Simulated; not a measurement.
**CeN (Fm-3m): from the cell to its phonons**

The cell of CeN (Fm-3m) is at rest. What are its phonons? After the zone centre comes a 4×4×4 q mesh on a 16×16×16 k mesh.

Method: DFT PBEsol+U, scalar-relativistic, plane waves, PAW.

The database entry behind the starting cell differs from later determinations by our own check (0.1 to 0.3 % short, probably kX units), so it need not match the best structure at ambient conditions.

In doubt: a part-filled 4f shell, where there is one, can sit in one of many states, so energies may not be the lowest and differences between runs may mislead; derivatives with an open 4f shell can jump between states, which bears on forces and vibrations.

## (1) The starting structure

Symmetry: Fm-3m, No. 225, cubic system. The conventional cell has a = 5.183 Å, b = 5.183 Å, c = 5.183 Å, α = 90.00°, β = 90.00°, γ = 90.00°. Nearest to Ce lie 6 N at 2.59 Å. Nearest to N lie 6 Ce at 2.59 Å. Farther neighbours and most contacts between anions are not listed.

## (2) Zone-centre response

The cell comes from relaxations at this level that are not shown. The zone centre comes first: it holds the modes that light can see, as far as symmetry allows. No field response is asked, since the mesh shows no gap.

input.yaml reads:

```yaml
crystal:
  lattice:
    - [0.0, 2.5914317827, 2.5914317827]
    - [2.5914317827, 0.0, 2.5914317827]
    - [2.5914317827, 2.5914317827, 0.0]
  atoms:
    - { symbol: Ce, position: [0.0, 0.0, 0.0], spin: 1.02 }
    - { symbol: "N", position: [0.5, 0.5, 0.5] }
kpoints:
  mp_grid: { grid: [16, 16, 16] }
hamiltonian:
  xc: pbesol
  hubbard: { sites: [{ species: Ce, l: f, u_eff: 5.0 }] }
scf:
  occupations: { method: gaussian, width: 0.15 }
  convergence: { dr2_threshold: 1.0e-10 }
output:
  eigenvalues: true
  populations: true
magnetization:
  spin_polarized: true
phonons:
  method: dfpt
```

Run with:

```bash
dft run input.yaml --threads 4 --pin off --max-ram 14336MiB --backend cpu --events-out ev --progress --plain --runs-dir out
```

Numbers of over 12 decimals in the logs are rounded to 6 here.

The program printed:

```text
Ce: projections on atomic orbitals take those of the free atom [Kr 4d10] 4f1 5s2 5p6 5d1 6s2, of charge +0.00 (hamiltonian.pseudopotentials.projection_atoms); the dataset's partial waves leave at most 1.4e-5 of an orbital's norm unspanned inside its sphere
N: projections on atomic orbitals take those of the free atom [He] 2s2 2p3, of charge +0.00 (hamiltonian.pseudopotentials.projection_atoms); the dataset's partial waves leave at most 9.3e-9 of an orbital's norm unspanned inside its sphere
band count auto-derived: 19, from the close of a first SCF at 14 (N_el = 17.0; filled up to band 9; 14 by the electrons, moments and atoms)
Engine: dft, aarch64-unknown-linux-gnu
Pseudopotentials: kind: paw
Pseudopotential: Ce, paw, valence charge 12, recommended cutoff 420 eV (normal), Ce.paw
Pseudopotential: N, paw, valence charge 5, recommended cutoff 420 eV (normal), N.paw
Functional definition: PBEsol
  exchange = pbesol_x
  correlation = pbesol_c
Crystal: 2 atoms, lattice volume = 34.806 Å³
Basis set: ecut = 420 eV, 701 PW (Γ), exchange–correlation on 50×50×50 points (8 copies of the dense FFT grid, shifted against one another)
Bands: 22, of which v1, the nominal top of the filled ones, is band 9 counted from 1 (8 counted from 0)
Symmetry: 48 space group operations
Space group: Fm-3m (ITA 225), of the structure as read, at distance tolerance 3.3e-5 Å
Magnetic group: BNS 225.116 (UNI 1618), of the structure as read, at distance tolerance 3.3e-5 Å
k-points: 145 of 4096
Non-local potential: Ce, projectors of the file, l = 0: 3, l = 1: 2, l = 2: 2, l = 3: 3
Non-local potential: N, projectors of the file, l = 0: 2, l = 1: 2, l = 2: 1
PAW form: soft (Blöchl's): semilocal exchange-correlation on the pseudo side does not see the compensation charge
PAW frozen core: Ce, regenerated for the run's functional, and the local potential with it (the file was generated under x = pbe(κ = 0.804, μ = 0.219515), c = pbe(β = 0.066725))
PAW frozen core: N, regenerated for the run's functional, and the local potential with it (the file was generated under x = pbe(κ = 0.804, μ = 0.219515), c = pbe(β = 0.066725))
PAW one-centre angular grid: Ce, 590 points (default); XC on 64 Gauss nodes
PAW one-centre angular grid: N, 110 points (default); XC on 64 Gauss nodes
Initial density: superposition of atomic densities (chi_scale 0.1, normalization cell, long waves kept (reshape's long-wave potential 0.00 eV rms))
Initial wavefunctions: pseudopotential atomic-orbital guess
Functional: x = pbesol(κ = 0.804, μ = 0.123457), c = pbesol(β = 0.046)
Initial density: handed on by an earlier stage of this run
SCF 1 converged in 9 iterations: F = -6865.084144 eV  dr2 = 2.14e-12
  greatest PAW one-centre occupation: 0.982 electrons in one spin orbital (limit 2), on the Ce atom at site 0 (counted from 0), in its partial waves of l = 0
Bands: 19, of which v1, the nominal top of the filled ones, is band 9 counted from 1 (8 counted from 0)
k-points: 349 of 4096 (irreducible under 8 space group operations, time reversal used)
Initial density: read from a saved state, or passed on in memory by an earlier SCF of this step, an earlier step, the calling program or the single point that the run made first
Stability of the state it starts from, as read at its close in the collinear treatment: not read negative (Ritz values of 1 − χ₀K, real part plus size of imaginary part, from 0.52 to 0.87, by its mixing steps under the symmetry group of the SCF that read it); nothing settles its magnetic order
Starting moments: Σ|m| = 1.02 μB on 1 of 2 sites; this step starts from the density that it was given
iter 1 solved again at ethr=9.42e-9 eV; its pass at ethr=3.10e-3 eV (dr2=1.60e-6 eV) is discarded
SCF iter   1: F=—  HF=-6865.084144 eV  |F-HF|=—  |Δ(HF+E_count)|=         —  Δρ=3.87e-7 (↑2.18e-7 ↓3.87e-7)  dr2=2.96e-11  dr2_m=2.15e-11  M=1.003 μB ∫|m|=1.099 μB  β_m=0.30  ethr=9.42e-9  ⟨swp⟩=3.9  Hψ=106815  notcnv=0
eigensolver tolerance schedule: the retry pair's looser diagonalisation over-reported the residual by 54076.74 of it (diagonalisation noise at 0.20 of the residual, at the tolerance the schedule requests for it); recorded, not acted on — ethr = c·dr2/N_el stays at c = 1.0e-1
preconditioner: auto → none  [metal: Δε(μ)=0.143 eV  Ē_g=13.628 eV  σ=0.150 eV  W_gap=0.47  n_scr=8 (ndim 8)  ℏωp=24.4 eV  f_vac=0.004  D(μ)=0.11/eV (n_scr^D=0)]
SCF iter   2: F=-6865.084144 eV  HF=-6865.084144 eV  |F-HF|=1.64e-11  |Δ(HF+E_count)|=  9.67e-10  Δρ=3.17e-7 (↑3.17e-7 ↓9.51e-8)  dr2=4.55e-11  dr2_m=1.03e-11  M=1.003 μB ∫|m|=1.099 μB  ethr=1.00e-12  ⟨swp⟩=9.4  Hψ=61740  notcnv=0
SCF 2 converged in 2 iterations: F = -6865.084144 eV  dr2 = 4.55e-11
DFPT response loops at Γ: preconditioner auto → Kerker (q_TF=auto, 2.421 Å⁻¹) (partly filled bands, converged f_vac=0.004); β = 1.00, the filter's whole step (`scf.mixing.beta` (0.30) is not read by the response loops under this deck's `scf.mixing.preconditioner`; to damp them name `kerker` or `kerker_dos`, under which they read `scf.mixing.beta`, and type it under 1.00, their step now; both keys bind the ground state too); Broyden in place of MSR1
SCF converged after 2 iterations
Magnetization: 1.0027 μB (9.0014 up, 7.9986 down)
Absolute magnetization: 1.0819 μB (∫|ρ↑−ρ↓|, with the PAW one-centre terms)
Spin contamination: 0.0034 ħ² per cell (⟨S²⟩ above its minimum at these occupations)
Per-site moments (μB) at R_I (Å): [(0.927979, 1.068966), (-0.033792, 1.068966)]
Free energy (F): -6865.084144 eV
Harris-Foulkes:  -6865.084144 eV  (|F-HF|=1.64e-11)
Internal energy: -6865.082931 eV  (E = F + TS)
E sigma→0 (E₀):  -6865.083537 eV
Entropy (-TS):   -0.001214 eV (-0.607 meV/atom)
Fermi energy:    12.864573 eV
--- Per-component energies (eV) ---
  E_band       = 25.911873
  E_kinetic    = 499.224559
  E_local      = -471.549216  (includes V_loc(G=0)·N_el)
  E_nonlocal   = 7.153094
  E_hartree    = 150.470362
  E_xc         = -281.524054
  E_vxc        = -323.443935  (∫ρ·V_xc dr)
  E_hubbard    = 0.393096  (on-site DFT+U / exact-exchange correction)
  E_vhub       = -1.964756  (the Hubbard potential's part of the band-sum identity)
  E_paw        = -5511.469268  (= ΣΔE_a)
  E_vpaw       = 15.551390  (= ΣTr[D̂ρ^β])
  E_aug_tail   = 0.000085  (compensation charges beyond the density's cutoff)
  E_ewald      = -1258.035982
  E_core_change = 0.254394  (= ΣΔE_core)
  E_smearing   = -0.001214  (= −TS)
  E_closure    = 0.000000  (closes the sum)
  Σ components = -6865.084144   (vs F -6865.084144, Δ=0.00e0)
--- Band table (eV; the first three rows and the last of 698) ---
  k-point 0 ↑: bands = [... 5 lower, 11.8512, 12.5656, 12.5656, 12.5656, 15.4563, 15.4563, 15.4563, 16.6119, ... 6 higher]
  k-point 1 ↑: bands = [... 5 lower, 11.8549, 12.3765, 12.4509, 12.4509, 15.4929, 15.5360, 15.5360, 16.8215, ... 6 higher]
  k-point 2 ↑: bands = [... 5 lower, 11.7846, 12.0003, 12.1552, 12.1552, 15.5913, 15.7628, 15.7628, 17.3555, ... 6 higher]
  k-point 348 ↓: bands = [... 5 lower, 10.8735, 12.3460, 12.3460, 15.9756, 15.9756, 17.9049, 17.9049, 17.9996, ... 6 higher]
Occupation matrices written to <dir>
--- Phonons (Γ-DFPT): 2 representative perturbations + reference, on 349 of 4096 k-points (Σ response iterations 20) ---
  k mesh reduced under 8 symmetry operations, with k and −k counted as one. Each operation leaves every solved perturbation unchanged. A smaller set is not considered because the run has a Hubbard term
  ASR residual: 3.118e-4 → 0.000e0 eV/Å²; symmetrization residual: 5.353e-7 eV/Å²
  ASR residual per site (eV/Å²): 2.25e-5 3.12e-4
  Γ frequencies (cm⁻¹): -144.80 -144.80 -144.80 0.00 0.00 0.00
  non-analytic LO–TO correction: not included (Born effective charges unavailable; polar crystals: no LO–TO splitting at Γ)
--- Löwdin populations: 2 sites ---
  site symbol       q [e]    m [muB]
     0     Ce     11.3451     1.0400
     1      N      5.6229    -0.0391
  spilling = 0.001882 (of n_electrons = 17.000000)
```

Run time: 88 s. Hardware: 4 threads of Arm Neoverse V1, shared host; peak memory 1.2 GiB; 5.2 min of CPU time.

Numbers from this step:

| Quantity | Value |
| --- | --- |
| magnetization | 1.003 μB |
| absolute magnetization | 1.082 μB |
| site moments | 0.9280, -0.03379 μB |
| volume per atom | 17.40 Å³ |
| gap on the k-mesh | 0 eV |
| sum-rule residual before enforcement | 3.12e-4 eV/Å² |
| point group | m-3m |
| highest optical mode at the zone centre (no LO-TO term) | -144.8 cm⁻¹ |
| lowest optical zone-centre mode | -144.8 cm⁻¹ |

Patterns of degenerate modes are one choice out of their space. The modes at Γ (shares of kinetic energy by element, %) (negative means imaginary):

```
mode  frequency (cm⁻¹)  symmetry  Ce %  N %
   1            -144.8       T1u     9   91
   2            -144.8       T1u     9   91
   3            -144.8       T1u     9   91
   4               0.0  acoustic    91    9
   5               0.0  acoustic    91    9
   6               0.0  acoustic    91    9
```

Displacements in mode 1 (-144.8 cm⁻¹), the largest set to 1:
```
Ce1 -0.10  0.00  0.00
N2   1.00  0.00  0.00
```

Before it was imposed, the acoustic sum rule was missed by 3.1e-4 eV/Å². Small misses are needed for a sound result but don't prove that mesh and cutoff are converged. The lowest optical mode is imaginary, 144.8i cm⁻¹, so the energy falls along it.

[end of part 1 of 2]

[Logs are printed without paths, hosts, clocks, repeated set-up lines and the standing remarks that a program may print on its own settings, such as how far it seeks lower states.]

[Hosts, paths, dates, database ids (printed as entryN), source tags and the programs' standing remarks are cut or masked in the printed files.]
